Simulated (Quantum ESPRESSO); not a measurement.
# Strain and the band edges of CdBr2, part 2 of 3

Wanted: volume and shear deformation potentials of CdBr2, with elastic constants from the same runs. The cell was relaxed beforehand at this level; its volume lies 3.7 % under that of the starting entry.

Quantum ESPRESSO 7.5; DFT LDA, scalar-relativistic, plane waves, GBRV ultrasoft pseudopotentials.

So far. Step 2 (Ground state): At this level the gap is 2.55 eV on the k-mesh of the self-consistent run, which can miss the band edges. Step 3 (Effective masses): The refined gap is 2.549 eV, within a few meV of the value on the ground-state mesh.

The database entry behind the starting cell has ideal inner coordinates that were not refined, so it need not match the best structure at ambient conditions.

### Step 9. Strained cell: along x, +1 %

Input file bands.in:

```
&CONTROL
  verbosity = 'high'
  calculation   = 'bands'
  prefix        = 'x'
  outdir        = './tmp'
  pseudo_dir    = './pseudo'
/
&SYSTEM
  nbnd = 19
  ibrav       = 0
  nat         = 3
  ntyp        = 2
  ecutwfc     = 40.0
  ecutrho     = 240.0
  occupations = 'fixed'
/
&ELECTRONS
  diago_full_acc = .true.
  diago_thr_init = 1.0d-9
  conv_thr         = 1.0d-10
  mixing_beta      = 0.7
  electron_maxstep = 100
/
ATOMIC_SPECIES
 Cd    112.4140  Cd.upf
 Br     79.9040  Br.upf
CELL_PARAMETERS angstrom
     1.978181481    1.130795655    6.094765633
    -1.978181481    1.130795655    6.094765633
     0.000000000   -2.261591308    6.094765633
ATOMIC_POSITIONS crystal
 Cd     0.000000000   0.000000000   0.000000000
 Br     0.249473939   0.249473939   0.248753596
 Br     0.750526061   0.750526061   0.751246404
K_POINTS crystal
 7
   0.000000000  0.000000000  0.000000000 1
   0.000000000  0.500000000  0.500000000 1
   0.500000000  0.000000000  0.500000000 1
   0.500000000  0.500000000  0.000000000 1
   0.000000000 -0.174656142  0.174656142 1
  -0.174656142  0.000000000  0.174656142 1
  -0.174656142  0.174656142  0.000000000 1
```

Command:

```bash
> OMP_NUM_THREADS=1 mpirun -n 4 pw.x -nk 4 -in bands.in > bands.out
```

The program printed:

```text
[banner, memory and clock lines left out]
Program PWSCF v.7.5

     Atomic positions and unit cell read from directory:
     ./tmp/x.save/

     Message from routine setup:
     using ibrav=0 with symmetry is DISCOURAGED, use correct ibrav instead

     G-vector sticks info

     bravais-lattice index     =            0
     lattice parameter (alat)  =      12.2960  a.u.
     unit-cell volume          =     552.0204 (a.u.)^3
     number of atoms/cell      =            3
     number of atomic types    =            2
     number of electrons       =        26.00
[...]
12.0586  12.5383  14.1044

          k = 0.8223-0.4795 0.3559 (  2360 PWs)   bands (ev):

[...]
12.0586  12.5383  14.1044

          k = 0.0000 0.9590 0.3559 (  2350 PWs)   bands (ev):

[...]
11.9498  12.5463  14.1291

     [... levels at further points cut ...]
          k =-0.5745-0.0000-0.0000 (  2381 PWs)   bands (ev):

    -9.9199  -9.5197  -3.1247  -3.0088  -2.9155  -2.8629  -2.8013   0.3353
     1.5770   1.7824   2.7311   2.9776   3.9451   8.2975  10.3797  11.1205
    12.4706  13.3374  13.5199

     XML data file, pseudopotentials, collected wavefunctions
```

Elapsed: 3.7 s, on 4 MPI ranks of Arm Neoverse V1, shared host; peak memory 0.18 GiB; 14 s of CPU time.

From the highest filled level of the list; bands 1 to 13 are filled. Levels at the listed points:

```csv
k1,k2,k3,band 11 (eV),band 12 (eV),band 13 (eV),band 14 (eV),band 15 (eV),band 16 (eV)
0,0,0,-0.2762,-0.2454,-0.2288,2.524,4.921,7.632
0,0.5,0.5,-1.459,-0.1211,-0.0359,3.128,5.317,7.407
0.5,0,0.5,-1.459,-0.1211,-0.0359,3.128,5.317,7.407
0.5,0.5,0,-1.432,-0.1595,-0.0459,3.099,5.266,7.389
0,-0.1747,0.1747,-1.19,-0.9745,-0.0082,4.324,6.403,7.121
-0.1747,0,0.1747,-1.19,-0.9745,-0.0082,4.324,6.403,7.121
-0.1747,0.1747,0,-1.214,-0.9675,0,4.352,6.435,7.175
```

### Step 10. Ground state of the strained cell: along x, -1 %

The same strain reversed: the difference of the two runs gives the linear term.

The cell differs from the one that the last finished run ended in (γ 35.4 → 34.7°; other edges change by under 0.2 %).

Input file relax.in:

```
&CONTROL
  calculation   = 'relax'
  prefix        = 'x'
  outdir        = './tmp'
  pseudo_dir    = './pseudo'
  tprnfor       = .true.
  tstress       = .true.
  forc_conv_thr = 1.5d-04
  etot_conv_thr = 1.0d-06
  nstep         = 40
/
&SYSTEM
  ibrav       = 0
  nat         = 3
  ntyp        = 2
  ecutwfc     = 40.0
  ecutrho     = 240.0
  occupations = 'fixed'
  nbnd        = 15
/
&ELECTRONS
  conv_thr         = 1.0d-10
  mixing_beta      = 0.7
  electron_maxstep = 100
/
&IONS
/
ATOMIC_SPECIES
 Cd    112.4140  Cd.upf
 Br     79.9040  Br.upf
CELL_PARAMETERS angstrom
     1.939009571    1.130795655    6.094765633
    -1.939009571    1.130795655    6.094765633
     0.000000000   -2.261591308    6.094765633
ATOMIC_POSITIONS crystal
 Cd     0.000000000   0.000000000   0.000000000
 Br     0.248740651   0.248740651   0.248740651
 Br     0.751259349   0.751259349   0.751259349
K_POINTS automatic
 6 6 6 0 0 0
```

Command:

```bash
> OMP_NUM_THREADS=1 mpirun -n 4 pw.x -nk 4 -in relax.in > relax.out
```

The program printed:

```text
[banner, memory and clock lines left out]
Program PWSCF v.7.5

     Message from routine setup:
     using ibrav=0 with symmetry is DISCOURAGED, use correct ibrav instead

     G-vector sticks info

     bravais-lattice index     =            0
     lattice parameter (alat)  =      12.2737  a.u.
     unit-cell volume          =     541.0893 (a.u.)^3
     number of atoms/cell      =            3
     number of atomic types    =            2
     number of electrons       =        26.00
[...]
bfgs converged in  10 scf cycles and   9 bfgs steps
     (criteria: energy <  1.0E-06 Ry, force <  1.5E-04 Ry/Bohr)

     End of BFGS Geometry Optimization

     Final energy             =    -207.8172633295 Ry

     File ./tmp/x.bfgs deleted, as requested
Begin final coordinates

ATOMIC_POSITIONS (crystal)
[...]
Br               0.2478207327        0.2478207327        0.2490838171
Br               0.7521792673        0.7521792673        0.7509161829
End final coordinates

     XML data file, charge density, pseudopotentials, collected wavefunctions
[key lines of the parts left out:]
!    total energy              =    -207.81726333 Ry
convergence has been achieved in   5 iterations
```

Elapsed: 2.8 min, on 4 MPI ranks; peak memory 0.18 GiB.

The steps of the relaxation:

```csv
step,energy less that of the first step (eV),largest force (eV/Å)
1,0.0000,0.0617
2,-0.0001,0.0531
3,-0.0003,0.0438
4,-0.0004,0.0299
5,-0.0005,0.0101
6,-0.0005,0.0054
7,-0.0005,0.0053
8,-0.0005,0.0050
9,-0.0005,0.0045
10,-0.0006,0.0038
```

The relaxed structure:

```
CELL_PARAMETERS angstrom
1.93901 1.13080 6.09477
-1.93901 1.13080 6.09477
0.00000 -2.26159 6.09477
ATOMIC_POSITIONS crystal
Cd 0.00000 0.00000 0.00000
Br 0.24782 0.24782 0.24908
Br 0.75218 0.75218 0.75092
```

From the first step to the last the energy fell by 0.001 eV, and the largest move was 0.010 Å (Br2 and 1 other atom alike).

### Step 11. Strained cell: along x, -1 %

bands.in, as its differences from that of step 9:

```diff
@@ -27,4 +27,4 @@
 CELL_PARAMETERS angstrom
-     1.978181481    1.130795655    6.094765633
-    -1.978181481    1.130795655    6.094765633
+     1.939009571    1.130795655    6.094765633
+    -1.939009571    1.130795655    6.094765633
      0.000000000   -2.261591308    6.094765633
@@ -32,4 +32,4 @@
  Cd     0.000000000   0.000000000   0.000000000
- Br     0.249473939   0.249473939   0.248753596
- Br     0.750526061   0.750526061   0.751246404
+ Br     0.247820733   0.247820733   0.249083817
+ Br     0.752179267   0.752179267   0.750916183
 K_POINTS crystal
```

Command:

```bash
> OMP_NUM_THREADS=1 mpirun -n 4 pw.x -nk 4 -in bands.in > bands.out
```

The program printed:

```text
[banner, memory and clock lines left out]
Program PWSCF v.7.5

     Atomic positions and unit cell read from directory:
     ./tmp/x.save/

     Message from routine setup:
     using ibrav=0 with symmetry is DISCOURAGED, use correct ibrav instead

     G-vector sticks info

     bravais-lattice index     =            0
     lattice parameter (alat)  =      12.2737  a.u.
     unit-cell volume          =     541.0893 (a.u.)^3
     number of atoms/cell      =            3
     number of atomic types    =            2
     number of electrons       =        26.00
[...]
12.2202  12.7140  14.5029

          k = 0.8374-0.4786 0.3552 (  2322 PWs)   bands (ev):

[...]
12.2202  12.7140  14.5029

          k = 0.0000 0.9573 0.3552 (  2306 PWs)   bands (ev):

[...]
12.3354  12.7149  14.4831

     [... levels at further points cut ...]
          k =-0.5850 0.0000-0.0000 (  2323 PWs)   bands (ev):

    -9.7177  -9.3162  -2.9053  -2.7960  -2.6942  -2.6485  -2.5805   0.5209
     1.7683   1.9423   2.9874   3.1812   4.1822   8.5659  10.5919  11.3924
    12.7320  13.5614  13.7853

     XML data file, pseudopotentials, collected wavefunctions
```

Run time: 3.8 s. Hardware: 4 MPI ranks; peak memory 0.18 GiB; 15 s of CPU time.

From the highest filled level of the list; bands 1 to 13 are filled. Levels at the listed points:

```csv
k1,k2,k3,band 11 (eV),band 12 (eV),band 13 (eV),band 14 (eV),band 15 (eV),band 16 (eV)
0,0,0,-0.2755,-0.2543,-0.2206,2.565,4.969,7.729
0,0.5,0.5,-1.514,-0.1405,-0.0485,3.076,5.233,7.348
0.5,0,0.5,-1.514,-0.1405,-0.0485,3.076,5.233,7.348
0.5,0.5,0,-1.544,-0.1001,-0.0403,3.104,5.287,7.369
0,-0.1747,0.1747,-1.224,-1.002,0,4.406,6.436,7.26
-0.1747,0,0.1747,-1.224,-1.002,0,4.406,6.436,7.26
-0.1747,0.1747,0,-1.203,-1.009,-0.0082,4.376,6.402,7.202
```

### Step 12. Ground state of the strained cell: along z, +1 %

A stretch along z gives the potentials and stresses for that axis.

The cell differs from the one that the last finished run ended in (a 6.495 → 6.558 Å, b 6.495 → 6.558 Å, c 6.501 → 6.558 Å, α 35.0 → 34.8°, β 35.0 → 34.8°).

relax.in, as its differences from that of step 10:

```diff
@@ -31,5 +31,5 @@
 CELL_PARAMETERS angstrom
-     1.939009571    1.130795655    6.094765633
-    -1.939009571    1.130795655    6.094765633
-     0.000000000   -2.261591308    6.094765633
+     1.958595526    1.130795655    6.155713289
+    -1.958595526    1.130795655    6.155713289
+     0.000000000   -2.261591308    6.155713289
 ATOMIC_POSITIONS crystal
```

Command:

```bash
> OMP_NUM_THREADS=1 mpirun -n 4 pw.x -nk 4 -in relax.in > relax.out
```

The program printed:

```text
[banner, memory and clock lines left out]
Program PWSCF v.7.5

     Message from routine setup:
     using ibrav=0 with symmetry is DISCOURAGED, use correct ibrav instead

     G-vector sticks info

     bravais-lattice index     =            0
     lattice parameter (alat)  =      12.3929  a.u.
     unit-cell volume          =     552.0204 (a.u.)^3
     number of atoms/cell      =            3
     number of atomic types    =            2
     number of electrons       =        26.00
[...]
bfgs converged in   7 scf cycles and   6 bfgs steps
     (criteria: energy <  1.0E-06 Ry, force <  1.5E-04 Ry/Bohr)

     End of BFGS Geometry Optimization

     Final energy             =    -207.8174015449 Ry

     File ./tmp/x.bfgs deleted, as requested
Begin final coordinates

ATOMIC_POSITIONS (crystal)
[...]
Br               0.2494237175        0.2494237175        0.2494237175
Br               0.7505762825        0.7505762825        0.7505762825
End final coordinates

     XML data file, charge density, pseudopotentials, collected wavefunctions
[key lines of the parts left out:]
!    total energy              =    -207.81740154 Ry
convergence has been achieved in   3 iterations
```

It took 63 s on 4 MPI ranks; peak memory 0.18 GiB; 4.2 min of CPU time.

The relaxation ends 0.3 meV an atom lower, with a largest force of 4.1e-5 eV/Å.

### Step 13. Strained cell: along z, +1 %

bands.in, as its differences from that of step 11:

```diff
@@ -27,9 +27,9 @@
 CELL_PARAMETERS angstrom
-     1.939009571    1.130795655    6.094765633
-    -1.939009571    1.130795655    6.094765633
-     0.000000000   -2.261591308    6.094765633
+     1.958595526    1.130795655    6.155713289
+    -1.958595526    1.130795655    6.155713289
+     0.000000000   -2.261591308    6.155713289
 ATOMIC_POSITIONS crystal
  Cd     0.000000000   0.000000000   0.000000000
- Br     0.247820733   0.247820733   0.249083817
- Br     0.752179267   0.752179267   0.750916183
+ Br     0.249423718   0.249423718   0.249423718
+ Br     0.750576282   0.750576282   0.750576282
 K_POINTS crystal
```

Command:

```bash
> OMP_NUM_THREADS=1 mpirun -n 4 pw.x -nk 4 -in bands.in > bands.out
```

The program printed:

```text
[banner, memory and clock lines left out]
Program PWSCF v.7.5

     Atomic positions and unit cell read from directory:
     ./tmp/x.save/

     Message from routine setup:
     using ibrav=0 with symmetry is DISCOURAGED, use correct ibrav instead

     G-vector sticks info

     bravais-lattice index     =            0
     lattice parameter (alat)  =      12.3929  a.u.
     unit-cell volume          =     552.0204 (a.u.)^3
     number of atoms/cell      =            3
     number of atomic types    =            2
     number of electrons       =        26.00
[...]
12.0444  12.4583  14.1406

          k = 0.8371-0.4833 0.3551 (  2352 PWs)   bands (ev):

[...]
12.0444  12.4583  14.1406

          k = 0.0000 0.9666 0.3551 (  2352 PWs)   bands (ev):

[...]
12.0444  12.4583  14.1406

     [... levels at further points cut ...]
          k =-0.5848 0.0000 0.0000 (  2377 PWs)   bands (ev):

    -9.9177  -9.5353  -3.1254  -3.0165  -2.9165  -2.8699  -2.8045   0.3121
     1.5880   1.7597   2.7506   2.9870   3.9190   8.3058  10.3611  11.1570
    12.4624  13.3127  13.5308

     XML data file, pseudopotentials, collected wavefunctions
```

Elapsed: 3.8 s, on 4 MPI ranks; peak memory 0.18 GiB.

From the highest filled level of the list; bands 1 to 13 are filled. Levels at the listed points:

```csv
k1,k2,k3,band 11 (eV),band 12 (eV),band 13 (eV),band 14 (eV),band 15 (eV),band 16 (eV)
0,0,0,-0.2608,-0.2015,-0.2015,2.58,4.992,7.788
0,0.5,0.5,-1.478,-0.1121,-0.0375,3.15,5.312,7.417
0.5,0,0.5,-1.478,-0.1121,-0.0375,3.15,5.312,7.417
0.5,0.5,0,-1.478,-0.1121,-0.0375,3.15,5.312,7.417
0,-0.1747,0.1747,-1.168,-0.932,0,4.387,6.442,7.238
-0.1747,0,0.1747,-1.168,-0.932,0,4.387,6.442,7.238
-0.1747,0.1747,0,-1.168,-0.932,0,4.387,6.442,7.238
```

### Step 14. Ground state of the strained cell: along z, -1 %

The same strain reversed: the difference of the two runs gives the linear term.

The cell differs from the one that the last finished run ended in (a 6.558 → 6.444 Å, b 6.558 → 6.444 Å, c 6.558 → 6.444 Å, α 34.8 → 35.4°, β 34.8 → 35.4°, γ 34.8 → 35.4°).

relax.in, as its differences from that of step 12:

```diff
@@ -31,5 +31,5 @@
 CELL_PARAMETERS angstrom
-     1.958595526    1.130795655    6.155713289
-    -1.958595526    1.130795655    6.155713289
-     0.000000000   -2.261591308    6.155713289
+     1.958595526    1.130795655    6.033817977
+    -1.958595526    1.130795655    6.033817977
+     0.000000000   -2.261591308    6.033817977
 ATOMIC_POSITIONS crystal
```

Command:

```bash
> OMP_NUM_THREADS=1 mpirun -n 4 pw.x -nk 4 -in relax.in > relax.out
```

The program printed:

```text
[banner, memory and clock lines left out]
Program PWSCF v.7.5

     Message from routine setup:
     using ibrav=0 with symmetry is DISCOURAGED, use correct ibrav instead

     G-vector sticks info

     bravais-lattice index     =            0
     lattice parameter (alat)  =      12.1769  a.u.
     unit-cell volume          =     541.0893 (a.u.)^3
     number of atoms/cell      =            3
     number of atomic types    =            2
     number of electrons       =        26.00
[...]
bfgs converged in   6 scf cycles and   5 bfgs steps
     (criteria: energy <  1.0E-06 Ry, force <  1.5E-04 Ry/Bohr)

     End of BFGS Geometry Optimization

     Final energy             =    -207.8173215462 Ry

     File ./tmp/x.bfgs deleted, as requested
Begin final coordinates

ATOMIC_POSITIONS (crystal)
[...]
Br               0.2480730415        0.2480730415        0.2480730415
Br               0.7519269585        0.7519269585        0.7519269585
End final coordinates

     XML data file, charge density, pseudopotentials, collected wavefunctions
[key lines of the parts left out:]
!    total energy              =    -207.81732155 Ry
convergence has been achieved in   6 iterations
```

Elapsed: 57 s, on 4 MPI ranks; peak memory 0.18 GiB; 3.8 min of CPU time.

The relaxation ends 0.3 meV an atom lower, with a largest force of 3.3e-5 eV/Å.

(Continued in part 3 of 3.)

[Launcher and loader lines and one remark on files are left out of these logs.]

[Logs are printed without paths, hosts, clocks, repeated set-up lines and the standing remarks that a program may print on its own settings, such as how far it seeks lower states.]

[Hosts, paths, dates, database ids (printed as entryN), source tags and the programs' standing remarks are cut or masked in the printed files.]
